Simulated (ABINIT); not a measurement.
# A GW run on PbI2 (P-3m1) in ABINIT, with inputs changed

A base run on PbI2 (P-3m1), then changed inputs.

Main program and level: ABINIT 10.8.3; PBE and many-body steps on it, plane waves.

### Step 1. Starting point

It takes space group P-3m1 (No. 164, trigonal). The conventional cell has a = 4.555 Å, b = 4.555 Å, c = 6.977 Å, α = 90.00°, β = 90.00°, γ = 120.00°. Pb has 6 I at 3.21 Å nearest. Nearest to I lie 3 Pb at 3.21 Å. Farther neighbours and most contacts between anions are not listed.

Structure file:

```cif
data_structure
_symmetry_space_group_name_H-M 'P 1'
_symmetry_Int_Tables_number 1
_cell_length_a 4.5550
_cell_length_b 4.5550
_cell_length_c 6.9770
_cell_angle_alpha 90.000
_cell_angle_beta 90.000
_cell_angle_gamma 120.000
_cell_volume 125.36
loop_
_atom_site_label
_atom_site_type_symbol
_atom_site_fract_x
_atom_site_fract_y
_atom_site_fract_z
_atom_site_occupancy
Pb1 Pb 0.00000 0.00000 0.00000 1
I2 I 0.33333 0.66667 0.26500 1
I3 I 0.66667 0.33333 0.73500 1
```

The cell and positions come from the Crystallography Open Database and are kept as given unless a step says otherwise. Spin-orbit coupling is left out unless a step names it.

### Step 2. Screening, 3×3×2 mesh, 168 bands, screening to 122.5 eV

This step: ABINIT 10.8.3; RPA screening on PBE, plane waves, norm-conserving pseudopotentials.

The RPA dielectric matrix is built and inverted for each q.

run.abi

```
acell 3*1.0 Angstrom
rprim 
  4.554999999978 0.000000000005 0.000000000000
  -2.277499999993 3.944745714217 0.000000000000
  0.000000000000 0.000000000000 6.977000000000
ntypat 2
znucl 82 53
natom 3
typat 1 2 2
xred 
  0.000000000000 0.000000000000 0.000000000000
  0.333333333333 0.666666666667 0.265000000000
  0.666666666667 0.333333333333 0.735000000000
pp_dirpath "pseudos"
pseudos "Pb.upf, I.upf"
ecut 34
ngkpt 3 3 2
nshiftk 1
shiftk 0 0 0
kptopt 1
chksymbreak 0
istwfk *1
occopt 1
irdwfk 1
optdriver 3
nband 168
ecuteps 4.5
inclvkb 2
awtr 1
symchi 1
indata_prefix "in"
outdata_prefix "out"
tmpdata_prefix "tmp"
```

Started as:

```
$ OMP_NUM_THREADS=1 mpirun -n 4 abinit run.abi > log
```

Log:

```text
.Version 10.8.3 of ABINIT. v10.8.2 released Aug 2026.

 Symmetries : space group P-3 m 1 (#164); Bravais hP (primitive hexag.)
[... echo of the input left out ...]
== DATASET  1 ==================================================================
-   mpi_nproc: 4, omp_nthreads: 1 (-1 if OMP is not activated)

--- !DatasetInfo
iteration_state: {dtset: 1, }
dimensions: {natom: 3, nkpt: 6, mband: 168, nsppol: 1, nspinor: 1, nspden: 1, mpw: 8051, }
cutoff_energies: {ecut:  34.0, pawecutdg:  -1.0, }
electrons: {nelect:   7.20000000E+01, charge:   0.00000000E+00, occopt:   1.00000000E+00, tsmear:   1.00000000E-02, }

 SCREENING: Calculation of the susceptibility and dielectric matrices

 Based on a program developped by R.W. Godby, V. Olevano, G. Onida, and L. Reining.
 Incorporated in ABINIT by V. Olevano, G.-M. Rignanese, and M. Torrent.
.Using double precision arithmetic ; gwpc =  8

[... cell and pseudopotentials left out ...]
--------------------------------------------------------------------------------

 ==== K-mesh for the wavefunctions ====
 Number of points in the irreducible wedge :     6
[... list of points left out ...]
 Together with 12 symmetry operations and time-reversal symmetry
 yields    18 points in the full Brillouin Zone.

 ==== Q-mesh for the screening function ====
 Number of points in the irreducible wedge :     6
[... list of points left out ...]
 Together with 12 symmetry operations and time-reversal symmetry
 yields    18 points in the full Brillouin Zone.

 setmesh: FFT mesh size selected  =    27x   27x   48
          total number of points  =        34992

 vcoul_init : cutoff-mode = AUXILIARY_FUNCTION
 q-points for optical limit:   1
     1)      0.000010    0.000020    0.000030

- screening: taking advantage of time-reversal symmetry
- Maximum band index for partially occupied states nbvw = 36
- Remaining bands to be divided among processors   nbcw = 132
- Number of bands treated by each node ~33

 Number of electrons calculated from density =   72.0000; Expected =   72.0000
 average of density, n =  0.085106
 r_s =    1.4103
 omega_plasma =   28.1407 [eV]

 calculating chi0 at frequencies [eV] :
  1    0.000000E+00    0.000000E+00
  2    0.000000E+00    2.814074E+01

--------------------------------------------------------------------------------
  q-point number  1        q = ( 0.000000, 0.000000, 0.000000) [r.l.u.]
--------------------------------------------------------------------------------
[... chi0 elements left out ...]
 For q-point:  0.000010 0.000020 0.000030
  dielectric constant =   6.0870
  dielectric constant without local fields =   7.5529

  Average fulfillment of the sum rule on Im[epsilon] for q-point    1 :     61.25  [%]
[... wings left out ...]
  q-point number  2        q = ( 0.333333, 0.000000, 0.000000) [r.l.u.]
--------------------------------------------------------------------------------
[... chi0 elements left out ...]
  Average fulfillment of the sum rule on Im[epsilon] for q-point    2 :     66.34  [%]

 [... 4 further q-points ...]
```

Elapsed: 2.1 min, on 4 MPI ranks of Arm Neoverse V1, shared host; peak memory 1.6 GiB.

This step gave:

| Quantity | Value |
| --- | --- |
| ε∞ with local fields, on this mesh, along the program's q direction | 6.087 |
| the same without local fields | 7.553 |
| plasma frequency | 28.14 eV |
| plane waves in the screening matrix | 391 |

Local fields lower ε∞ by 19 %. On a Γ-centred mesh this coarse the value itself is usually too large, while a short band sum pulls it down.

### Step 3. Base

The self-energy is evaluated for the states that the input lists, and the levels follow from it, in one-shot runs by the linearised quasiparticle equation.

This step: G0W0 on PBE, plane waves, norm-conserving pseudopotentials.

Edit run.abi of step 2 so:

```diff
@@ -24,8 +24,17 @@
 irdwfk 1
-optdriver 3
+optdriver 4
 nband 168
+gwcalctyp 0
+ecutsigx 34
+symsigma 1
+nkptgw 2
+kptgw 
+  0.0000000000 0.0000000000 0.5000000000
+  0.0000000000 0.0000000000 0.0000000000
+bdgw 
+  34 39
+  34 39
 ecuteps 4.5
-inclvkb 2
-awtr 1
-symchi 1
+irdscr 1
+ppmodel 1
 indata_prefix "in"
```

Log:

```text
.Version 10.8.3 of ABINIT. v10.8.2 released Aug 2026.

 Symmetries : space group P-3 m 1 (#164); Bravais hP (primitive hexag.)
[... echo of the input left out ...]
== DATASET  1 ==================================================================
-   mpi_nproc: 4, omp_nthreads: 1 (-1 if OMP is not activated)

--- !DatasetInfo
iteration_state: {dtset: 1, }
dimensions: {natom: 3, nkpt: 6, mband: 168, nsppol: 1, nspinor: 1, nspden: 1, mpw: 8051, }
cutoff_energies: {ecut:  34.0, pawecutdg:  -1.0, }
electrons: {nelect:   7.20000000E+01, charge:   0.00000000E+00, occopt:   1.00000000E+00, tsmear:   1.00000000E-02, }

 SIGMA: Calculation of the GW corrections

 Based on a program developped by R.W. Godby, V. Olevano, G. Onida, and L. Reining.
 Incorporated in ABINIT by V. Olevano, G.-M. Rignanese, and M. Torrent.
.Using double precision arithmetic ; gwpc =  8

[... cell and pseudopotentials left out ...]
--------------------------------------------------------------------------------

 ==== K-mesh for the wavefunctions ====
 Number of points in the irreducible wedge :     6
[... list of points left out ...]
 Together with 12 symmetry operations and time-reversal symmetry
 yields    18 points in the full Brillouin Zone.

 ==== Q-mesh for screening function ====
 Number of points in the irreducible wedge :     6
[... list of points left out ...]
 Together with 12 symmetry operations and time-reversal symmetry
 yields    18 points in the full Brillouin Zone.

 vcoul_init : cutoff-mode = AUXILIARY_FUNCTION
 q-points for optical limit:   1
     1)      0.000010    0.000020    0.000030
 setmesh: FFT mesh size selected  =    40x   40x   72
          total number of points  =       115200

 Number of electrons calculated from density =   72.0000; Expected =   72.0000
 average of density, n =  0.085106
 r_s =    1.4103
 omega_plasma =   28.1407 [eV]

 === KS Band Gaps ===
  >>>> For spin  1
   Minimum direct gap =   2.2338 [eV], located at k-point      :   0.0000  0.0000  0.5000
   Fundamental gap    =   2.2338 [eV], Top of valence bands at :   0.0000  0.0000  0.5000
                                       Bottom of conduction at :   0.0000  0.0000  0.5000
 SIGMA fundamental parameters:
 PLASMON POLE MODEL  1
 number of plane-waves for SigmaX                 8051
 number of plane-waves for SigmaC and W            391
 number of plane-waves for wavefunctions          8051
 number of bands                                   168
 number of independent spin polarizations            1
 number of spinorial components                      1
 number of k-points in IBZ                           6
 number of q-points in IBZ                           6
 number of symmetry operations                      12
 number of k-points in BZ                           18
 number of q-points in BZ                           18
 number of frequencies for dSigma/dE                 9
 frequency step for dSigma/dE [eV]                0.25
 number of omega for Sigma on real axis              0
 max omega for Sigma on real axis  [eV]           0.00
 zcut for avoiding poles [eV]                     0.10

 EPSILON^-1 parameters (SCR file):
 dimension of the eps^-1 matrix on file            391
 dimension of the eps^-1 matrix used               391
 number of plane-waves for wavefunctions          8051
 number of bands                                   168
 number of q-points in IBZ                           6
 number of frequencies                               2
 number of real frequencies                          1
 number of imag frequencies                          1

 matrix elements of self-energy operator (all in [eV])

 Perturbative Calculation

--- !SelfEnergy_ee
iteration_state: {dtset: 1, }
kpoint     : [   0.000,    0.000,    0.500, ]
spin       : 1
KS_gap     :    2.234
QP_gap     :    3.023
Delta_QP_KS:    0.789
data: !SigmaeeData |
     Band     E0 <VxcDFT>   SigX SigC(E0)      Z dSigC/dE  Sig(E)    E-E0       E
       34   3.214 -13.619 -16.284   1.969   0.797  -0.254 -14.174  -0.555   2.659
       35   3.214 -13.619 -16.284   1.969   0.797  -0.254 -14.174  -0.555   2.659
       36   3.966 -13.941 -15.803   1.401   0.805  -0.243 -14.312  -0.371   3.595
       37   6.200  -9.978  -6.277  -3.195   0.826  -0.211  -9.560   0.418   6.618
       38   7.163 -10.948  -7.106  -3.149   0.820  -0.219 -10.380   0.568   7.731
       39   7.163 -10.948  -7.106  -3.149   0.820  -0.219 -10.380   0.568   7.731

--- !SelfEnergy_ee
iteration_state: {dtset: 1, }
kpoint     : [   0.000,    0.000,    0.000, ]
spin       : 1
KS_gap     :    3.192
QP_gap     :    4.126
Delta_QP_KS:    0.935
data: !SigmaeeData |
     Band     E0 <VxcDFT>   SigX SigC(E0)      Z dSigC/dE  Sig(E)    E-E0       E
[...]
37   6.445 -10.167  -6.467  -3.161   0.823  -0.215  -9.723   0.444   6.889
       38   7.346 -11.220  -7.300  -3.186   0.819  -0.222 -10.619   0.601   7.948
       39   7.346 -11.220  -7.300  -3.186   0.819  -0.222 -10.619   0.601   7.948

== END DATASET(S) ==============================================================
================================================================================

 -outvars: echo values of variables after computation  --------
           etotal      0.0000000000E+00
            nband         168
             nkpt           6
          spgroup         164
 [... the other variables as echoed above ...]

 Calculation completed.
```

Wall time 30 s (4 MPI ranks); peak memory 1.2 GiB.

Numbers from this step:

```
G0W0 gap on the points computed              : 3.023 eV
starting gap on the mesh                     : 2.234 eV
k of the valence top                         : 0, 0, 0.5
k of the conduction bottom                   : 0, 0, 0.5
Z at the valence top                         : 0.805
Z at the conduction bottom                   : 0.826
least direct G0W0 gap on the computed points : 3.023 eV
```

The gap on the mesh goes from 2.23 eV to 3.02 eV, a correction of +0.79 eV.

### Step 4. Coulomb singularity

Edit run.abi of step 3 so:

```diff
@@ -39,2 +39,3 @@
 ppmodel 1
+gw_icutcoul 3
 indata_prefix "in"
```

Log:

```text
.Version 10.8.3 of ABINIT. v10.8.2 released Aug 2026.

 Symmetries : space group P-3 m 1 (#164); Bravais hP (primitive hexag.)
[... echo of the input left out ...]
== DATASET  1 ==================================================================
-   mpi_nproc: 4, omp_nthreads: 1 (-1 if OMP is not activated)

--- !DatasetInfo
iteration_state: {dtset: 1, }
dimensions: {natom: 3, nkpt: 6, mband: 168, nsppol: 1, nspinor: 1, nspden: 1, mpw: 8051, }
cutoff_energies: {ecut:  34.0, pawecutdg:  -1.0, }
electrons: {nelect:   7.20000000E+01, charge:   0.00000000E+00, occopt:   1.00000000E+00, tsmear:   1.00000000E-02, }

 SIGMA: Calculation of the GW corrections

 Based on a program developped by R.W. Godby, V. Olevano, G. Onida, and L. Reining.
 Incorporated in ABINIT by V. Olevano, G.-M. Rignanese, and M. Torrent.
.Using double precision arithmetic ; gwpc =  8

[... cell and pseudopotentials left out ...]
--------------------------------------------------------------------------------

 ==== K-mesh for the wavefunctions ====
 Number of points in the irreducible wedge :     6
[... list of points left out ...]
 Together with 12 symmetry operations and time-reversal symmetry
 yields    18 points in the full Brillouin Zone.

 ==== Q-mesh for screening function ====
 Number of points in the irreducible wedge :     6
[... list of points left out ...]
 Together with 12 symmetry operations and time-reversal symmetry
 yields    18 points in the full Brillouin Zone.

 vcoul_init : cutoff-mode = CRYSTAL
 q-points for optical limit:   1
     1)      0.000010    0.000020    0.000030
 setmesh: FFT mesh size selected  =    40x   40x   72
          total number of points  =       115200

 Number of electrons calculated from density =   72.0000; Expected =   72.0000
[...]
number of omega for Sigma on real axis              0
 max omega for Sigma on real axis  [eV]           0.00
 zcut for avoiding poles [eV]                     0.10

 EPSILON^-1 parameters (SCR file):
 dimension of the eps^-1 matrix on file            391
 dimension of the eps^-1 matrix used               391
 number of plane-waves for wavefunctions          8051
 number of bands                                   168
 number of q-points in IBZ                           6
 number of frequencies                               2
 number of real frequencies                          1
 number of imag frequencies                          1

 matrix elements of self-energy operator (all in [eV])

 Perturbative Calculation

--- !SelfEnergy_ee
iteration_state: {dtset: 1, }
kpoint     : [   0.000,    0.000,    0.500, ]
spin       : 1
KS_gap     :    2.234
QP_gap     :    2.995
Delta_QP_KS:    0.761
data: !SigmaeeData |
     Band     E0 <VxcDFT>   SigX SigC(E0)      Z dSigC/dE  Sig(E)    E-E0       E
       34   3.214 -13.619 -16.026   1.861   0.801  -0.248 -14.057  -0.438   2.776
       35   3.214 -13.619 -16.026   1.861   0.801  -0.248 -14.057  -0.438   2.776
       36   3.966 -13.941 -15.545   1.293   0.809  -0.237 -14.193  -0.252   3.714
[...]
--- !SelfEnergy_ee
iteration_state: {dtset: 1, }
kpoint     : [   0.000,    0.000,    0.000, ]
spin       : 1
KS_gap     :    3.192
QP_gap     :    4.100
Delta_QP_KS:    0.908
data: !SigmaeeData |
     Band     E0 <VxcDFT>   SigX SigC(E0)      Z dSigC/dE  Sig(E)    E-E0       E
[...]
38   7.346 -11.220  -7.300  -3.078   0.823  -0.215 -10.527   0.693   8.039
       39   7.346 -11.220  -7.300  -3.078   0.823  -0.215 -10.527   0.693   8.039

== END DATASET(S) ==============================================================
================================================================================

 -outvars: echo values of variables after computation  --------
           etotal      0.0000000000E+00
            nband         168
             nkpt           6
          spgroup         164
 [... the other variables as echoed above ...]

 Calculation completed.
```

The job ended after 29 s (4 MPI ranks; peak memory 1.2 GiB; 1.9 min of CPU time).

This step gave:

| Quantity | Value |
| --- | --- |
| G0W0 gap on the points computed | 2.995 eV |
| starting gap on the mesh | 2.234 eV |
| k of the valence top | 0, 0, 0.5 |
| k of the conduction bottom | 0, 0, 0.5 |
| Z at the valence top | 0.809 |
| Z at the conduction bottom | 0.83 |
| least direct G0W0 gap on the computed points | 2.995 eV |

Against G0W0 in ABINIT (3×3×2 mesh, 168 bands, screening to 122.5 eV, Godby-Needs plasmon pole), the gap moves by −0.028 eV.

### Step 5. The runs together

Times are wall times on 4 MPI ranks of Arm Neoverse V1, shared host. The host was busy with other work, so they are no guide to cost. A run's time includes the screening step that it read.

| run | mesh | bands | screening cutoff (eV) | DFT gap (eV) | gap on the mesh (eV) | direct (eV) | ε∞ used | time |
| --- | --- | --- | --- | --- | --- | --- | --- | --- |
| base | 3×3×2 | 168 | 122.5 | 2.234 | 3.023 | 3.023 | 6.09 | 2.6 min |
| Coulomb singularity | 3×3×2 | 168 | 122.5 | 2.234 | 2.995 | 2.995 | 6.09 | 2.5 min |

### Step 6. Summary of results

| Quantity | Value |
| --- | --- |
| base | 3.023 eV |
| Coulomb singularity | 2.995 eV |
| known limits | not at the basis limit; no spin-orbit coupling; coarse k mesh |

What this shows: Coulomb singularity: −0.028 eV against base (keys changed: gw_icutcoul). Bands and cutoff are finite, so the gap is not at the basis limit. The miss can reach some tenths of an eV and take either sign; the mesh is an error of its own. In the G0W0 runs levels were corrected at 2 k points alone, so a gap called «on the mesh» is the least over those, and an edge elsewhere would be missed. The 3×3×2 mesh is coarse for this cell, which bears on the long-range parts of exchange and screening. Where an edge is built on 6p states of lead, bismuth or thallium, scalar-relativistic gaps usually stand too wide, by a few tenths to over one eV. The many-body steps are scalar-relativistic: spin-orbit coupling is not in them.

[Paths, hosts, dates, memory and timing lines, banners, echoed tables and standing remarks are left out of the program output.]

[Logs are printed without paths, hosts, clocks, repeated set-up lines and the standing remarks that a program may print on its own settings, such as how far it seeks lower states.]

[Runs of the session that timed out or met a known fault of the program may be left out.]

[Hosts, paths, dates, database ids (printed as entryN), source tags and the programs' standing remarks are cut or masked in the printed files.]

[G0W0 gaps are taken among the corrected bands and points alone; a level outside them can change the order at an edge.]

[Where the unnamed code stands beside ABINIT at settings called matched, ABINIT's density can come from a denser mesh and the files from another edition; pairs whose starting gaps differed by over 0.03 eV were left out, so agreement reads better than it is.]
